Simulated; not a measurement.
# Bands by layer and vacuum level of bilayer C3N4, part 3 of 4

How far below the vacuum do the levels of bilayer C3N4 lie, and where along the normal do they sit?

DFT, r2SCAN, plane-wave PAW, default files, scalar-relativistic.

So far, gap on the k-mesh (eV): step 2 (the crystal that the slab is cut from) 1.82.

**4. Bands by layer (continued)**

A(k,E), middle over k along the path and E. Zero: valence-band maximum.

Ten even steps from '_' (0.007 eV⁻¹) to '@' (0.480 eV⁻¹), each cell a mean:
```
______..::..........__________..........::::..______________
====--..__..::......................::::..________..::======
____..==--..__....::::::::::::::::..______::--======--..____
________::==::________________________::====::....__________
__________..==--..________________::====..........__________
::----------::==++==::........--++**++================----::
------------==++**%%@@@@%%@@@@@@##==--::..________....::----
__________________..::==++==--::..__________________________
____________________________________________________________
____________________________________________________________
________________....................________________________
______......____..______________..________________....______
::::....____....____________________..________________..::::
--======++==--::..______________....::--::::::::----======--
______..::::----======------================------::..______
__....__________....::--====::......______..::..........____
--..____..::::--====**%%@@%%##++------::::::::----::....::--
++++**++++==----==++**++--==****++==------========++++**++++
::..::::......====--__________::====::......::..........::::
________::==++--..________________::==----..________________
____..--====--..____________________::====----::::::....____
======--..____......__________......____..::----====++++++==
```
Columns: k along the path (Å⁻¹) from 0 to 2.08; rows upwards: E (eV) from -6.76 to 5.90.

Peaks of A(k,E) at the labelled points: for each region the eleven nearest the zero at most, each over 6 % of that point's highest, and the highest may be left out; weight and spread sum the levels within three half widths or 0.3 eV, so near peaks share levels. Peaks of the spectral function, the first 40 of 81 rows:

```csv
point,weight on,E (eV),A (1/eV),weight near the peak,rms spread of levels (eV)
K,total,-6.46,2.542,2,0.166
K,total,-4.4,4.516,2,0.022
K,total,-3.64,8.394,4,0.029
K,total,-1.68,4.589,2,0.014
K,total,-1.16,4.577,2,0.01
K,total,2.44,4.029,2,0.038
K,total,5.18,4.258,2,0.008
K,top,-6.46,1.426,0.677,0.058
K,top,-4.38,2.027,0.876,0.008
K,top,-3.62,4.117,1.936,0.022
K,top,-1.66,2.099,0.904,0.003
K,top,-1.14,2.24,0.978,0.001
K,top,2.48,1.87,0.874,0.004
K,top,5.2,1.939,0.908,0.001
K,middle,-6.48,0.244,0.225,0.163
K,middle,-4.4,0.481,0.225,0.022
K,middle,-3.64,0.252,0.112,0.03
K,middle,-1.68,0.406,0.188,0.014
K,middle,-1.16,0.125,0.044,0.01
K,middle,2.44,0.46,0.229,0.038
K,middle,5.18,0.365,0.171,0.008
Γ,total,-3.86,4.964,4,0.185
Γ,total,-3.52,5.06,4,0.185
Γ,total,-2.86,2.959,2,0.142
Γ,total,-2.62,2.832,2,0.142
Γ,total,-0.02,8.501,4,0.013
Γ,total,1.88,5.12,4,0.159
Γ,total,2.18,5.121,4,0.159
Γ,total,4.3,2.55,2,0.187
Γ,total,4.66,2.63,2,0.187
Γ,total,5.24,2.425,1,0
Γ,top,-3.86,1.93,1.764,0.182
Γ,top,-3.52,2.498,1.764,0.182
Γ,top,-2.88,1.363,0.891,0.141
Γ,top,-2.62,1.232,0.891,0.141
Γ,top,0,4.156,1.956,0.011
Γ,top,1.9,2.007,1.751,0.157
Γ,top,2.18,2.476,1.751,0.157
Γ,top,4.3,0.839,0.729,0.186
Γ,top,4.66,1.006,0.729,0.186
```

The DOS has structure finer than the step of the table below, so its rows give means over 1 eV, whole bins alone (the curve runs from -25.6 to 7.07 eV). Peaks (eV: height): total -9.5: 8.56, -7.8: 8.57, -2.0: 8.77, 2.5: 9.67; N 2p -7.8: 4.67, -4.7: 4.95, -2.0: 7.99, -0.4: 5.95; C 2p -9.5: 3.44, -7.8: 3.65, -7.3: 3.53, 2.5: 5.35; N 2s -21.6: 2.84, -19.3: 2.76, -18.4: 3.31, -18.1: 3.26; C 2s -23.3: 1.64, -22.9: 2.09, -21.6: 1.67, -13.6: 1.45.

The DOS by E, zero at the valence-band maximum; means over each step; values in states/eV/cell:

```csv
E (eV),total,N 2p,C 2p,N 2s,C 2s
-25,0,0,0,0,0
-24,0.884,0.0618,0.0281,0.415,0.367
-23,3.11,0.376,0.283,1.30,1.11
-22,1.61,0.171,0.300,0.699,0.414
-21,1.62,0.185,0.360,0.688,0.362
-20,2.30,0.254,0.627,0.980,0.414
-19,3.50,0.325,1.02,1.59,0.526
-18,2.98,0.0935,1.23,1.57,0.0582
-17,0,0,0,3.7e-6,0
-16,0,0,0,0,0
-15,1.12,0.555,0.248,0.0637,0.238
-14,3.28,1.55,0.768,0.254,0.667
-13,1.70,0.812,0.410,0.128,0.332
-12,1.57,0.777,0.495,0.0881,0.189
-11,2.48,1.25,0.838,0.122,0.243
-10,2.56,1.33,1.06,0.0331,0.102
-9,3.05,1.59,1.24,0.0568,0.111
-8,5.07,2.71,2.16,0.0624,0.0646
-7,4.25,2.43,1.56,0.205,0.0192
-6,3.38,2.05,0.960,0.324,0.00896
-5,2.83,1.84,0.539,0.409,0.0102
-4,4.52,2.64,1.72,0.131,0.00294
-3,2.45,1.85,0.208,0.347,0.00802
-2,4.50,4.18,0.110,0.158,0.00325
-1,2.93,2.38,0.0769,0.410,0.0162
0,2.31,1.94,0.0381,0.280,0.00585
1,2.0e-5,8.5e-6,1.0e-5,0,0
2,2.39,1.01,1.30,0.00104,4.3e-4
3,2.80,1.18,1.52,6.7e-4,4.3e-4
4,1.67,0.630,0.816,0.00394,0.00957
5,3.09,0.560,0.744,0.0323,0.0604
6,2.81,0.0103,0.0987,0.0865,0.117
```

Simulated valence spectra by photon energy, shown to 13 eV, since a deeper line would dwarf them at some energies; the 100 % can be that line's tail at the edge; this run's widths, added to any smearing of the DOS itself: Gaussian 0.3 eV, Lorentzian 0.2 eV plus 0.08 an eV of depth. Table of intensity by binding energy, zero at the valence-band maximum; values in % of the maximum within 13 eV:

```csv
binding energy (eV),21.2 eV,100 eV,1486.7 eV,9251.7 eV
-1.0,3.65,4.06,3.99,3.96
-0.5,7.36,8.12,7.69,7.53
0.0,41.6,45.9,42.2,41.0
0.5,88.9,99.0,98.9,98.7
1.0,46.2,50.9,51.7,51.9
1.5,51.4,54.1,44.0,40.8
2.0,97.7,95.9,54.6,41.5
2.5,73.3,73.9,51.1,43.7
3.0,50.6,53.7,53.2,53.3
3.5,64.0,58.7,42.4,38.0
4.0,80.5,68.4,40.5,32.4
4.5,75.0,71.7,63.8,61.6
5.0,52.8,52.6,52.4,52.7
5.5,53.5,52.2,48.9,48.2
6.0,63.0,59.3,51.4,49.5
6.5,63.8,57.3,43.4,39.6
7.0,76.7,65.3,40.2,33.1
7.5,96.3,78.1,38.2,26.5
8.0,83.8,67.5,32.8,22.4
8.5,61.9,51.2,28.1,20.9
9.0,56.8,48.6,29.6,23.5
9.5,57.8,50.5,32.7,26.9
10.0,47.3,43.1,29.9,25.4
10.5,39.4,39.8,32.6,29.7
11.0,31.9,38.4,37.0,35.5
11.5,-,32.0,35.0,34.9
12.0,-,31.8,37.3,37.8
12.5,-,30.2,38.5,39.7
```

Maxima picked by a test of local sharpness, so broad peaks and shoulders can be missing; peaks within 0.45 eV of a curve's cut are left out. Valence peaks, by row:

```csv
photon energy (eV),binding energy (eV),height (% of the maximum within 13 eV),main shell,its share (%)
21.2,9.358,58.89,N 2p,59.24
21.2,7.559,96.81,N 2p,59.95
21.2,4.159,81.76,N 2p,66.22
21.2,2.058,100,N 2p,96.13
21.2,0.5085,89.78,N 2p,96.98
100,22.96,35.69,N 2s,52.77
100,19.21,52.53,N 2s,60.24
100,13.66,42.66,N 2p,50.56
100,10.71,40.18,N 2p,60.86
100,9.358,51.22,N 2p,65.32
100,7.559,78.28,N 2p,69.35
100,6.008,59.46,N 2p,68.95
100,4.458,71.86,N 2p,70.27
100,2.058,97.69,N 2p,91.1
100,0.5085,100,N 2p,80.73
1487,22.96,116,N 2s,70.23
1487,19.16,165.2,N 2s,83.25
1487,13.71,62.02,C 2s,45.74
1487,10.96,37.05,N 2s,40.29
1487,9.459,32.88,N 2s,33.48
1487,5.809,54.19,N 2s,72.69
1487,4.659,70.01,N 2s,75.53
1487,3.608,42.88,N 2s,62.85
1487,2.759,63.18,N 2s,73.48
1487,2.009,55.11,N 2s,52.04
1487,0.5085,100,N 2s,75.03
9252,23.01,138.3,N 2s,73.29
9252,19.11,199.1,N 2s,86.34
9252,13.71,65.59,N 2s,49.92
9252,11.06,35.62,N 2s,52.53
9252,9.459,26.94,N 2s,50.9
9252,5.758,53.58,N 2s,91.89
9252,4.708,70.61,N 2s,93.42
9252,2.808,62.49,N 2s,93.24
9252,1.958,41.82,N 2s,85.83
9252,1.409,41.75,N 2s,92.06
9252,0.5585,100,N 2s,93.44
```

From the valence-band maximum. The planar mean, electrostatic potential by z:

```csv
z (Å),"planar mean, electrostatic potential (eV)"
0.0,4.75
0.5,4.75
1.0,4.74
1.5,4.74
2.0,4.74
2.5,4.74
3.0,4.74
3.5,4.74
4.0,4.74
4.5,4.74
5.0,4.73
5.5,4.71
6.0,4.60
6.5,3.89
7.0,-0.805
7.5,-20.9
8.0,-17.6
8.5,0.876
9.0,4.08
9.5,4.23
10.0,1.92
10.5,-13.5
11.0,-23.3
11.5,-3.13
12.0,3.63
12.5,4.59
13.0,4.73
13.5,4.76
14.0,4.76
14.5,4.76
15.0,4.76
15.5,4.76
16.0,4.75
16.5,4.75
17.0,4.75
17.5,4.75
18.0,4.75
```

The intensity has structure finer than the step of the table below, so its rows give means over 1 eV, whole bins alone (the curve runs from -25.6 to 1.47 eV). Peaks (eV: height): N K -7.5: 62.3, -4.3: 59.1, -2.1: 99.5, -0.5: 90.1; N K, E along x -7.4: 60.9, -2.8: 46.9, -0.5: 131; N K, E along y -7.4: 60.9, -2.8: 46.9, -0.5: 131; N K, E along z -4.0: 130, -2.1: 236; C K -18.5: 41.0, -7.6: 100.0, -4.0: 71.7.

Shapes are the site's partial DOS without matrix elements, which overweights lines from ligand s bands. The intensity by emission energy less the core level's binding energy, zero at the valence-band maximum; means over each step; 7 of 8 lines; values in % of the unpolarised maximum:

```csv
emission energy less the core level's binding energy (eV),N K,"N K, E along x","N K, E along y","N K, E along z",C K,"C K, E along x","C K, E along y"
-25,1.40,2.03,2.03,0.150,3.15,4.60,4.60
-24,2.81,4.13,4.13,0.173,5.93,8.74,8.74
-23,4.28,6.32,6.32,0.195,10.00,14.8,14.8
-22,4.51,6.65,6.65,0.214,14.4,21.5,21.5
-21,4.86,7.17,7.17,0.241,19.9,29.6,29.6
-20,5.67,8.37,8.37,0.275,28.5,42.6,42.6
-19,5.65,8.32,8.32,0.319,38.5,57.6,57.6
-18,3.95,5.74,5.74,0.373,33.6,50.2,50.2
-17,3.38,4.85,4.85,0.446,15.3,22.6,22.6
-16,5.44,7.89,7.89,0.546,10.4,15.2,15.2
-15,13.8,20.3,20.3,0.689,16.8,24.6,24.6
-14,23.2,34.4,34.4,0.899,26.6,39.2,39.2
-13,21.2,31.2,31.2,1.23,25.4,37.1,37.1
-12,19.9,28.9,28.9,1.82,26.7,38.4,38.4
-11,25.5,36.7,36.7,3.12,37.3,53.3,53.3
-10,32.4,44.7,44.7,7.76,51.6,70.2,70.2
-9,37.7,42.1,42.1,28.7,61.1,63.5,63.5
-8,53.1,49.1,49.1,60.9,86.6,69.7,69.7
-7,52.9,51.1,51.1,56.6,74.4,60.1,60.1
-6,45.0,33.5,33.5,67.9,47.4,15.6,15.6
-5,45.6,35.4,35.4,66.1,38.8,6.97,6.97
-4,55.6,25.5,25.5,116,63.5,4.12,4.12
-3,52.7,38.3,38.3,81.5,20.5,4.37,4.37
-2,84.0,34.0,34.0,184,8.26,3.33,3.33
-1,59.6,77.2,77.2,24.3,5.75,6.16,6.16
0,45.9,66.5,66.5,4.64,3.46,3.92,3.92
```

The spectra weight each projected shell by its atomic cross section (Dirac–Hartree–Slater) and angular factor, for unpolarised light with the analyser at 54.7° from the beam. Broadening, on top of any smearing of the DOS itself: a Gaussian of 0.3 eV and a Lorentzian of 0.2 eV plus 0.08 times the binding energy (full widths), Fermi edge at 300 K. Each atom is damped by exp[−depth/(λ cos θ)], θ = 75° from the normal, λ from the universal curve. Curves are cut 10 eV under the photon energy, above any shell that the free atom's threshold puts out of reach, or at the lower edge of the window: 11.2 eV at 21.2 eV, 25.7 eV at 100 eV, 25.7 eV at 1486.7 eV and 25.7 eV at 9251.7 eV. Dipole terms alone, which is rough above 3 keV; no background, satellites or final-state effects.

Share of each shell in the spectrum's area (%), by photon energy:

```csv
shell,21.2 eV,100 eV,1486.7 eV,9251.7 eV
N 2s,0.0,23.8,68.8,78.5
N 2p,73.6,53.6,10.3,1.9
C 2s,0.3,9.5,19.0,19.3
C 2p,26.1,13.1,1.9,0.3
```

Cross sections used, in Mb an electron:

```csv
shell,21.2 eV,100 eV,1486.7 eV,9251.7 eV
N 2s,-,0.23,5.8e-4,2.6e-6
N 2p,3.1,0.17,2.8e-5,2.1e-8
C 2s,0.58,0.18,3.1e-4,1.3e-6
C 2p,2.7,0.079,9.8e-6,6.5e-9
```

Regions along c: top from 10.1 to 14.9 Å, middle from 8.5 to 10.1 Å. The middle region lies between layers and holds no atom.

States with weight above 0.08 nearest the zero at K of the zone, within the window kept, -7.1 to 6.0 eV (levels that the program groups as degenerate share a row):

```csv
E (eV),"weight, total","weight, top","weight, middle"
-3.68,1.00,0.00,0.03
-3.65,1.00,0.73,0.03
-3.62,1.00,0.25,0.03
-3.60,1.00,0.96,0.03
-1.70,1.00,0.01,0.09
-1.67,1.00,0.90,0.09
-1.16,1.00,0.00,0.02
-1.14,1.00,0.98,0.02
2.40,1.00,0.00,0.12
2.48,1.00,0.87,0.11
```

States with weight above 0.08 nearest the zero at Γ of the zone, within the window kept, -7.1 to 6.0 eV (levels that the program groups as degenerate share a row):

```csv
E (eV),"weight, total","weight, top","weight, middle"
-3.88,2.00,0.73,0.26
-3.51,2.00,1.03,0.19
-2.88,1.00,0.47,0.11
-2.60,1.00,0.42,0.09
-0.03,2.00,0.45,0.04
0.00,2.00,1.51,0.04
1.88,2.00,0.74,0.27
2.20,2.00,1.01,0.20
4.30,1.00,0.32,0.08
4.68,1.00,0.41,0.01
```

States with weight above 0.08 nearest the zero at M of the zone, within the window kept, -7.1 to 6.0 eV (levels that the program groups as degenerate share a row):

```csv
E (eV),"weight, total","weight, top","weight, middle"
-4.26,1.00,0.39,0.15
-3.58,1.00,0.49,0.08
-3.24,1.00,0.01,0.03
-3.22,1.00,0.96,0.03
-2.33,1.00,0.41,0.11
-2.08,1.00,0.48,0.09
-0.50,1.00,0.02,0.02
-0.48,1.00,0.95,0.02
2.70,1.00,0.35,0.11
3.00,1.00,0.54,0.09
```

The largest force component on a free atom is 0.067 eV/Å. The relaxation held a dispersion term that this run leaves out, so the two needn't agree; the term doesn't enter the levels.

Cost of the run (SCF, states at listed k-points and DOS, r2SCAN, C3N4, 14 atoms, k-mesh 6×6×1, cutoff 500 eV): 63 s of wall time on 4 threads of Arm Neoverse N1, shared host.

(Part 3 of 4 ends here.)

[Logs are printed without paths, hosts, clocks, repeated set-up lines and the standing remarks that a program may print on its own settings, such as how far it seeks lower states.]

[Hosts, paths, dates, database ids (printed as entryN), source tags and the programs' standing remarks are cut or masked in the printed files.]

[Maps of the electrostatic potential energy from the program leave out the sawtooth potential of an applied field or a dipole correction, so their vacuum need not be flat; work functions include it.]
